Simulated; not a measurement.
**Starting-point dependence of the GW gap of LaNbO4 (C2/c)**

One-shot GW is not self-consistent; how far does the start matter for LaNbO4 (C2/c)?

Main program and level: unnamed code; G0W0 on several functionals, plane waves, PAW.

In doubt: masses and optical values from hybrid runs of this build are listed as unsure (steps 3, 4), which bears on the screening that GW takes from such a start.

## 1. The structure

The structure is monoclinic, space group C2/c (No. 15). Conventional cell: a = 7.342 Å, b = 11.519 Å, c = 5.201 Å, α = 90.00°, β = 130.91°, γ = 90.00°. Nearest to La lie 8 O at 2.45 to 2.55 Å. Nb has 4 O at 1.85 to 1.91 Å nearest. Nearest to O lie 1 Nb at 1.85 Å and 2 La at 2.45 to 2.52 Å. Nearest to O lie 2 Nb at 1.91 to 2.50 Å and 2 La at 2.49 to 2.55 Å. Farther neighbours and most contacts between anions are not listed.

As a file:

```cif
data_structure
_symmetry_space_group_name_H-M 'P 1'
_symmetry_Int_Tables_number 1
_cell_length_a 6.8298
_cell_length_b 6.8298
_cell_length_c 5.2013
_cell_angle_alpha 110.606
_cell_angle_beta 110.606
_cell_angle_gamma 114.977
_cell_volume 166.22
loop_
_atom_site_label
_atom_site_type_symbol
_atom_site_fract_x
_atom_site_fract_y
_atom_site_fract_z
_atom_site_occupancy
La1 La 0.62998 0.37002 0.25000 1
La2 La 0.37002 0.62998 0.75000 1
Nb3 Nb 0.10210 0.89790 0.25000 1
Nb4 Nb 0.89790 0.10210 0.75000 1
O5 O 0.05525 0.64923 0.34152 1
O6 O 0.35077 0.94475 0.15848 1
O7 O 0.94475 0.35077 0.65848 1
O8 O 0.64923 0.05525 0.84152 1
O9 O 0.79536 0.73160 0.81300 1
O10 O 0.26840 0.20464 0.68700 1
O11 O 0.20464 0.26840 0.18700 1
O12 O 0.73160 0.79536 0.31300 1
```

Geometry: measured cell, ions relaxed with LDA. The runs that relaxed it are not among those shown. Spin-orbit coupling is left out unless a step names it. The default PAW set here is soft_2. Its files were made with PBE.

## 2. G0W0 on LDA

Now the one-shot GW correction: screening in the RPA, then the self-energy of the levels asked for.

This step: G0W0 on LDA, plane waves, PAW.

input.yaml reads:

```yaml
crystal:
  lattice:
    - [3.6708003299, -5.7595, 0.0]
    - [3.6708003299, 5.7595, 0.0]
    - [-3.4059400324, 0.0, 3.931042379]
  atoms:
    - { symbol: La, position: [0.6299844719, 0.3700155281, 0.25] }
    - { symbol: La, position: [0.3700155281, 0.6299844719, 0.75] }
    - { symbol: Nb, position: [0.1021045416, 0.8978954584, 0.25] }
    - { symbol: Nb, position: [0.8978954584, 0.1021045416, 0.75] }
    - { symbol: O, position: [0.0552478889, 0.6492337013, 0.3415243402] }
    - { symbol: O, position: [0.3507662987, 0.9447521111, 0.1584756598] }
    - { symbol: O, position: [0.9447521111, 0.3507662987, 0.6584756598] }
    - { symbol: O, position: [0.6492337013, 0.0552478889, 0.8415243402] }
    - { symbol: O, position: [0.7953590848, 0.7316029856, 0.8130016407] }
    - { symbol: O, position: [0.2683970144, 0.2046409152, 0.6869983593] }
    - { symbol: O, position: [0.2046409152, 0.2683970144, 0.1869983593] }
    - { symbol: O, position: [0.7316029856, 0.7953590848, 0.3130016407] }
kpoints:
  mp_grid: { grid: [4, 4, 4] }
hamiltonian:
  xc: lda
scf:
  occupations: { method: fixed }
gw:
  n_empty_bands: 355
  ecut_chi: 96
  qp_bands: [v4, c4]
  qp_kpoints: band_edges
  screening: { model: contour_deformation }
```

The run is started by

```console
dft run input.yaml --threads 24 --pin off --max-ram 82944MiB --backend cuda --events-out ev --progress --plain --runs-dir out --devices 1 --max-vram 78GiB
```

Numbers of over 12 decimals in the logs are rounded to 6 here.

The log of the run:

```text
GPUs: using 1 of 1 available (devices: 1).
Engine: dft, aarch64-unknown-linux-gnu
Pseudopotentials: kind: paw
Pseudopotential: La, paw, valence charge 11, recommended cutoff 420 eV (normal), La.paw
Pseudopotential: Nb, paw, valence charge 13, recommended cutoff 420 eV (normal), Nb.paw
Pseudopotential: O, paw, valence charge 6, recommended cutoff 420 eV (normal), O.paw
Functional definition: SPW92
  exchange = slater_x
  correlation = pw_c
[...]
Crystal: 12 atoms, lattice volume = 166.220 Å³
Basis set: ecut = 420 eV, 3257 PW (Γ)
Bands: 60, of which v1, the nominal top of the filled ones, is band 48 counted from 1 (47 counted from 0)
Symmetry: 4 space group operations
Space group: C2/c (ITA 15), of the structure as read, at distance tolerance 5.5e-5 Å
k-points: 24 of 64
Non-local potential: La, projectors of the file, l = 0: 3, l = 1: 2, l = 2: 2, l = 3: 3
Non-local potential: Nb, projectors of the file, l = 0: 3, l = 1: 2, l = 2: 2, l = 3: 1
Non-local potential: O, projectors of the file, l = 0: 2, l = 1: 2, l = 2: 1
PAW form: soft (Blöchl's): semilocal exchange-correlation on the pseudo side does not see the compensation charge
PAW frozen core: La, regenerated for the run's functional, and the local potential with it (the file was generated under x = pbe(κ = 0.804, μ = 0.219515), c = pbe(β = 0.066725))
PAW frozen core: Nb, regenerated for the run's functional, and the local potential with it (the file was generated under x = pbe(κ = 0.804, μ = 0.219515), c = pbe(β = 0.066725))
PAW frozen core: O, regenerated for the run's functional, and the local potential with it (the file was generated under x = pbe(κ = 0.804, μ = 0.219515), c = pbe(β = 0.066725))
PAW one-centre angular grid: La, 590 points (default); XC on 64 Gauss nodes
PAW one-centre angular grid: Nb, 590 points (default); XC on 64 Gauss nodes
PAW one-centre angular grid: O, 110 points (default); XC on 64 Gauss nodes
Initial density: superposition of atomic densities (neutral atoms: chi_scale 0, normalization atom), corrected by the library's trained network
Initial wavefunctions: pseudopotential atomic-orbital guess
[...]
Functional: x = slater, c = lda
SCF iter   1: F=—  HF=-25497.947280 eV  |F-HF|=—  |Δ(HF+E_count)|=         —  Δρ=1.75e-2  dr2=4.76e-1  ethr=1.77e-3  ⟨swp⟩=4.6  Hψ=4884  notcnv=0  defer=232
preconditioner: auto → Resta (q_TF=auto, 2.490 Å⁻¹)  ε∞=5.9  [insulator: Δε(μ)=3.434 eV  Ē_g=11.340 eV  n_scr=36 (ndim 8)  ℏωp=25.1 eV  f_vac=0.028  ε∞_Penn≈5.9]
SCF iter   2: F=—  HF=-25497.853906 eV  |F-HF|=—  |Δ(HF+E_count)|=   9.34e-2  Δρ=6.66e-3  dr2=5.11e-2  ethr=4.96e-4  ⟨swp⟩=2.6  Hψ=2607  notcnv=0  defer=234
SCF iter   3: F=—  HF=-25497.843968 eV  |F-HF|=—  |Δ(HF+E_count)|=   9.94e-3  Δρ=2.49e-3  dr2=6.35e-3  ethr=5.33e-5  ⟨swp⟩=2.2  Hψ=1876  notcnv=0  defer=240
SCF iter   4: F=—  HF=-25497.842634 eV  |F-HF|=—  |Δ(HF+E_count)|=   1.33e-3  Δρ=7.57e-4  dr2=9.43e-4  ethr=6.61e-6  ⟨swp⟩=2.9  Hψ=1902  notcnv=0  defer=240
SCF iter   5: F=—  HF=-25497.842488 eV  |F-HF|=—  |Δ(HF+E_count)|=   1.46e-4  Δρ=3.09e-4  dr2=1.60e-4  ethr=9.82e-7  ⟨swp⟩=2.0  Hψ=1963  notcnv=0  defer=240
SCF iter   6: F=—  HF=-25497.842471 eV  |F-HF|=—  |Δ(HF+E_count)|=   1.71e-5  Δρ=8.41e-5  dr2=1.38e-5  ethr=1.67e-7  ⟨swp⟩=2.0  Hψ=1773  notcnv=0  defer=224
SCF iter   7: F=—  HF=-25497.842474 eV  |F-HF|=—  |Δ(HF+E_count)|=   2.98e-6  Δρ=1.50e-5  dr2=5.41e-7  ethr=1.44e-8  ⟨swp⟩=2.8  Hψ=2607  notcnv=0  defer=215
SCF iter   8: F=-25497.842474 eV  HF=-25497.842474 eV  |F-HF|=5.88e-9  |Δ(HF+E_count)|=   2.03e-7  Δρ=2.93e-6  dr2=2.04e-8  ethr=1.04e-10  ⟨swp⟩=14.6  Hψ=6424  notcnv=0
SCF 1 converged in 8 iterations: F = -25497.842474 eV  dr2 = 2.04e-8
  greatest PAW one-centre occupation: 0.997 electrons in one spin orbital (limit 2), on the Nb atom at site 2 (counted from 0), in its partial waves of l = 0
[...]
NSCF: frozen V_eff on 24 k-points, pencils in batches of 32, up to order 240
[...]
SCF converged after 8 iterations
[...]
16    52     13.2061   -15.1839    -5.7939   -23.2827  0.7697    15.6038    15.5110  root
    17    45      7.9831   -25.3604     4.5477   -20.5522  0.7468     7.7216     7.7226  root
    17    46      8.2107   -25.5439     4.5038   -20.7967  0.7491     7.9665     7.9673  root
    17    47      8.2357   -25.3214     4.5915   -20.4603  0.7447     7.9650     7.9660  root
    17    48      8.3963   -25.6426     4.4848   -20.9222  0.7494     8.1600     8.1607  root
    17    49     12.5794   -13.3283    -4.9594   -19.9034  0.7826    14.2296    14.1951  root
    17    50     12.7953   -14.3667    -5.2190   -21.4741  0.7748    14.7370    14.6837  root
    17    51     12.8948   -14.5577    -5.6177   -22.3343  0.7753    15.1287    15.0537  root
    17    52     13.1393   -14.1005    -5.2922   -21.3069  0.7779    15.1079    15.0535  root
    18    45      8.0114   -25.4049     4.4804   -20.6610  0.7473     7.7469     7.7478  root
    18    46      8.1430   -25.4394     4.5451   -20.6753  0.7462     7.9235     7.9241  root
    18    47      8.3836   -25.4118     4.5144   -20.6579  0.7470     8.1434     8.1442  root
    18    48      8.5775   -25.8102     4.5473   -21.0335  0.7480     8.3475     8.3482  root
    18    49     12.4613   -12.1360    -5.0070   -18.6703  0.7936    14.0170    13.9887  root
    18    50     12.7276   -14.4592    -5.1991   -21.5324  0.7748    14.6533    14.6016  root
    18    51     12.8748   -13.5949    -5.2094   -20.5039  0.7774    14.6166    14.5744  root
    18    52     13.2614   -13.6502    -5.4729   -20.9184  0.7768    15.1068    15.0567  root
    19    45      7.9798   -25.1738     4.5254   -20.3743  0.7460     7.7047     7.7058  root
    19    46      8.1378   -25.3842     4.5031   -20.6284  0.7467     7.8842     7.8851  root
    19    47      8.2848   -25.5499     4.5320   -20.7609  0.7478     8.0270     8.0279  root
    19    48      8.4261   -25.6043     4.5267   -20.8390  0.7494     8.1867     8.1874  root
    19    49     12.5353   -13.5838    -5.0415   -20.3376  0.7818    14.2869    14.2475  root
    19    50     12.7918   -14.0572    -5.3136   -21.2745  0.7768    14.7498    14.6955  root
    19    51     12.9049   -14.0886    -5.2700   -21.2271  0.7771    14.8251    14.7733  root
[...]
21    52     13.2007   -15.6413    -6.6733   -25.2573  0.7709    16.3234    16.1435  root ?
[...]
23    45      8.1825   -25.4169     4.5908   -20.5721  0.7448     7.9276     7.9285  root
    23    46      8.1825   -25.4169     4.5908   -20.5721  0.7448     7.9276     7.9285  root
    23    47      8.2901   -25.4997     4.4260   -20.8313  0.7497     8.0469     8.0477  root
    23    48      8.2901   -25.4997     4.4260   -20.8313  0.7497     8.0469     8.0477  root
    23    49     12.5688   -13.3739    -4.9696   -19.9654  0.7821    14.2255    14.1907  root
    23    50     12.5688   -13.3739    -4.9696   -19.9654  0.7821    14.2255    14.1907  root
    23    51     13.1124   -15.2632    -5.7215   -23.2763  0.7702    15.4931    15.4039  root
    23    52     13.1124   -15.2632    -5.7215   -23.2763  0.7702    15.4931    15.4039  root
```

Run time: 21 s. Hardware: 1 × NVIDIA GB200 (shared by 2 runs) with 24 threads of Arm Neoverse V2, shared host; peak memory 2.3 GiB.

Reading the cycles: dr2 is the Hartree energy of the density residual (eV), the measure of convergence; HF is the Harris–Foulkes estimate of the energy, which meets the free energy F at convergence.

This step gave:

```
bands summed                                 : 403
RPA ε∞ on this mesh (eigenvalues)            : 4.502, 4.616, 5.023
plane waves in the screening matrix          : 357
q-points in the mesh                         : 64
G0W0 gap on the mesh                         : 5.310 eV
k of the valence top                         : 0, 0, 0
k of the conduction bottom                   : -0.5, -0.5, 0
starting gap on the mesh                     : 3.660 eV
Z at the valence top                         : 0.7482
Z at the conduction bottom                   : 0.7980
least direct G0W0 gap on the computed points : 5.456 eV
```

The gap on the mesh goes from 3.66 eV to 5.31 eV, a correction of +1.65 eV. Between the two edge states, bare exchange in place of the xc potential would open the gap by 11.09 eV, and correlation takes back 9.44 eV.

## 3. G0W0 on HSE06

One-shot GW remembers its start. Another functional's orbitals and levels show by how much.

This step: G0W0 on HSE06, plane waves, PAW.

input.yaml, as its differences from that of step 2:

```diff
@@ -21,3 +21,3 @@
 hamiltonian:
-  xc: lda
+  xc: hse06
 scf:
```

The log of the run:

```text
GPUs: using 1 of 1 available (devices: 1).
[...]
davidson cushion auto → on  (no smearing: the cushion is to keep the highest requested band from converging to the state above it; pin scf.eigensolver.cushion to override)
[...]
Crystal: 12 atoms, lattice volume = 166.220 Å³
Basis set: ecut = 420 eV, 3257 PW (Γ)
Bands: 60, of which v1, the nominal top of the filled ones, is band 48 counted from 1 (47 counted from 0)
[... 1 set-up line as in the run before ...]
[...]
k-points: 24 of 64
[...]
SCF iter   1: F=—  HF=-26162.262990 eV  |F-HF|=—  |Δ(HF+E_count)|=         —  Δρ=2.31e-3  dr2=2.66e-3  ethr=1.77e-3  ⟨swp⟩=5.1  Hψ=7156  notcnv=0
[...]
SCF iter   2: F=—  HF=-26162.273971 eV  |F-HF|=—  |Δ(HF+E_count)|=   1.10e-2  Δρ=1.42e-3  dr2=1.91e-3  ethr=2.78e-6  ⟨swp⟩=7.9  Hψ=7010  notcnv=0  defer=1
[...]
SCF iter   4: F=-26162.274833 eV  HF=-26162.274825 eV  |F-HF|=7.23e-6  |Δ(HF+E_count)|=   1.05e-4  Δρ=2.10e-4  dr2=3.93e-5  ethr=6.49e-8  ⟨swp⟩=5.6  Hψ=8108  notcnv=0
eigensolver tolerance schedule: the retry pair's looser diagonalisation over-reported the residual by 0.59 of it (diagonalisation noise at 0.62 of the residual, at the tolerance the schedule requests for it); recorded, not acted on — ethr = c·dr2/N_el stays at c = 1.0e-1
SCF 1 stopped early in 4 iterations: F = -26162.274833 eV  dr2 = 3.93e-5
[...]
hybrid outer 1: dexx = +7.423e-2 eV, tail = 2.95e-4 eV
[...]
SCF 3 converged in 4 iterations: F = -26174.126220 eV  dr2 = 3.37e-8
hybrid outer 2: dexx = +8.001e-6 eV, tail = 1.32e-7 eV, Δε = 3.58e-3 eV (about 9.39e-5 eV left of the loop's levels)
[...]
16    52     14.2964   -13.7670    -4.5705   -19.4286  0.8109    15.3978    15.3875  root
    17    45      7.2898   -25.5133     4.2469   -21.5078  0.7843     7.5306     7.5312  root
    17    46      7.5341   -25.7052     4.2010   -21.7627  0.7862     7.7919     7.7925  root
    17    47      7.5622   -25.4912     4.2770   -21.4594  0.7826     7.8068     7.8074  root
    17    48      7.7411   -25.7761     4.1751   -21.8713  0.7864     8.0108     8.0115  root
    17    49     13.5316   -12.6597    -4.5189   -18.1106  0.8173    14.4707    14.4636  root
    17    50     13.8043   -13.4703    -4.5348   -19.0324  0.8115    14.8407    14.8316  root
    17    51     13.9763   -13.2943    -4.6095   -18.9624  0.8143    15.0442    15.0348  root
[...]
23    49     13.5218   -12.7336    -4.5368   -18.2111  0.8166    14.4696    14.4624  root
    23    50     13.5218   -12.7336    -4.5368   -18.2111  0.8166    14.4696    14.4624  root
    23    51     14.1988   -13.8631    -4.5490   -19.5169  0.8107    15.3140    15.3035  root
    23    52     14.1988   -13.8631    -4.5490   -19.5169  0.8107    15.3140    15.3035  root
```

Run time: 68 s. Hardware: 1 × NVIDIA GB200 (shared by 2 runs) with 24 threads; peak memory 3.1 GiB.

This step gave:

```yaml
bands_summed: 403
rpa_eps_infinity_on_this_mesh_eigenvalues: 3.576, 3.649, 3.919
plane_waves_in_the_screening_matrix: 357
q_points_in_the_mesh: 64
g0w0_gap_on_the_mesh: 5.745 eV
k_of_the_valence_top: 0, 0, 0
k_of_the_conduction_bottom: -0.5, -0.5, 0
starting_gap_on_the_mesh: 5.235 eV
z_at_the_valence_top: 0.7853
z_at_the_conduction_bottom: 0.8283
least_direct_g0w0_gap_on_the_computed_points: 5.905 eV
```

Against the run with 4×4×4 mesh, 355 empty bands, screening to 96 eV on LDA, the gap moves by +0.43 eV, while the start moved by +1.58 eV.

## 4. G0W0 on PBE0

This step: G0W0 on PBE0, plane waves, PAW.

input.yaml, as its differences from that of step 3:

```diff
@@ -21,3 +21,3 @@
 hamiltonian:
-  xc: hse06
+  xc: pbe0
 scf:
```

The log of the run:

```text
GPUs: using 1 of 1 available (devices: 1).
[...]
Crystal: 12 atoms, lattice volume = 166.220 Å³
Basis set: ecut = 420 eV, 3257 PW (Γ)
Bands: 60, of which v1, the nominal top of the filled ones, is band 48 counted from 1 (47 counted from 0)
[... 1 set-up line as in the run before ...]
[...]
k-points: 24 of 64
[...]
17    49     13.9114   -12.6243    -4.3915   -17.6799  0.8275    14.5785    14.5755  root
    17    50     14.1885   -13.4385    -4.4030   -18.6018  0.8221    14.9530    14.9488  root
    17    51     14.3589   -13.2552    -4.4782   -18.5245  0.8247    15.1544    15.1500  root
[...]
23    49     13.9011   -12.7016    -4.4089   -17.7844  0.8269    14.5782    14.5750  root
    23    50     13.9011   -12.7016    -4.4089   -17.7844  0.8269    14.5782    14.5750  root
    23    51     14.5853   -13.8357    -4.4163   -19.0895  0.8213    15.4279    15.4228  root
    23    52     14.5853   -13.8357    -4.4163   -19.0895  0.8213    15.4279    15.4228  root
```

The job ended after 59 s (1 × NVIDIA GB200 (shared by 2 runs) with 24 threads; peak memory 3.1 GiB; 3.5 min of CPU time).

This step gave:

- bands summed: 403
- RPA ε∞ on this mesh (eigenvalues): 3.407, 3.473, 3.713
- plane waves in the screening matrix: 357
- G0W0 gap on the mesh: 5.968 eV
- k of the valence top: 0, 0, 0
- k of the conduction bottom: -0.5, -0.5, 0
- starting gap on the mesh: 5.997 eV
- least direct G0W0 gap on the computed points: 6.129 eV

Against the run with 4×4×4 mesh, 355 empty bands, screening to 96 eV on HSE06, the gap moves by +0.22 eV, while the start moved by +0.76 eV.

## 5. The starts together

All on the 4×4×4 mesh with 355 empty bands and screening to 96 eV. Times are wall times on 1 × NVIDIA GB200 (shared by 2 runs) with 24 threads of Arm Neoverse V2, shared host, good to a factor of about two.

```tsv
start	starting gap (eV)	shift (eV)	G0W0 gap (eV)	RPA ε∞ (harmonic mean)	Z (valence, conduction)	time
LDA	3.66	+1.65	5.31	4.70	0.75, 0.80	21 s
HSE06	5.23	+0.51	5.74	3.71	0.79, 0.83	68 s
PBE0	6.00	−0.03	5.97	3.53	0.80, 0.84	59 s
```

The parts of the quasiparticle energy at the two band edges (eV; QP = start + Σx + Σc − Vxc):

```tsv
run	edge	start	Σx	Σc	Vxc	Z	QP
LDA	valence top	8.63	-25.83	4.53	-21.07	0.75	8.40
LDA	conduction bottom	12.28	-11.75	-4.91	-18.09	0.80	13.71
HSE06	valence top	7.98	-25.98	4.23	-22.04	0.79	8.26
HSE06	conduction bottom	13.21	-11.40	-4.54	-16.73	0.83	14.01
PBE0	valence top	7.58	-25.98	4.10	-22.44	0.80	8.14
PBE0	conduction bottom	13.58	-11.36	-4.42	-16.31	0.84	14.11
```

For a hybrid start, Vxc holds its share of exact exchange.

## 6. What came out

| Property | Result |
| --- | --- |
| G0W0@LDA | 5.31 eV (start 3.66 eV) |
| G0W0@HSE06 | 5.74 eV (start 5.23 eV) |
| G0W0@PBE0 | 5.97 eV (start 6.00 eV) |
| known limits | not at the basis limit; f levels unsure; no spin-orbit coupling |

**Reading.** The starting gaps span 2.34 eV and the G0W0 gaps 0.66 eV. Between LDA and PBE0, 0.66 eV of the 2.34 eV survives, 28 %. PBE0 screens less than LDA (ε∞ 3.53 against 4.70). Of the 0.66 eV by which its G0W0 gap is higher, the correlation part gives +0.92 eV, and exchange with the one-particle terms, which follow the orbitals, −0.26 eV. The smallest correction, −0.03 eV, is on PBE0, the start nearest to reproducing itself. Bands and cutoff are finite, so the gap is not at the basis limit. The miss can reach some tenths of an eV and take either sign; the mesh is an error of its own. Empty 4f levels lie among the conduction bands. Their place in the start is unsure; it enters the screening, and the edge itself where they lie low. The many-body steps are scalar-relativistic: spin-orbit coupling is not in them.

[Paths, hosts, dates, memory and timing lines, banners, echoed tables and standing remarks are left out of the program output.]

[Logs are printed without paths, hosts, clocks, repeated set-up lines and the standing remarks that a program may print on its own settings, such as how far it seeks lower states.]

[Runs of the session that timed out or met a known fault of the program may be left out.]

[Cells called generated may have been cut or substituted from an entry of the Crystallography Open Database or the Materials Project.]

[Hosts, paths, dates, database ids (printed as entryN), source tags and the programs' standing remarks are cut or masked in the printed files.]
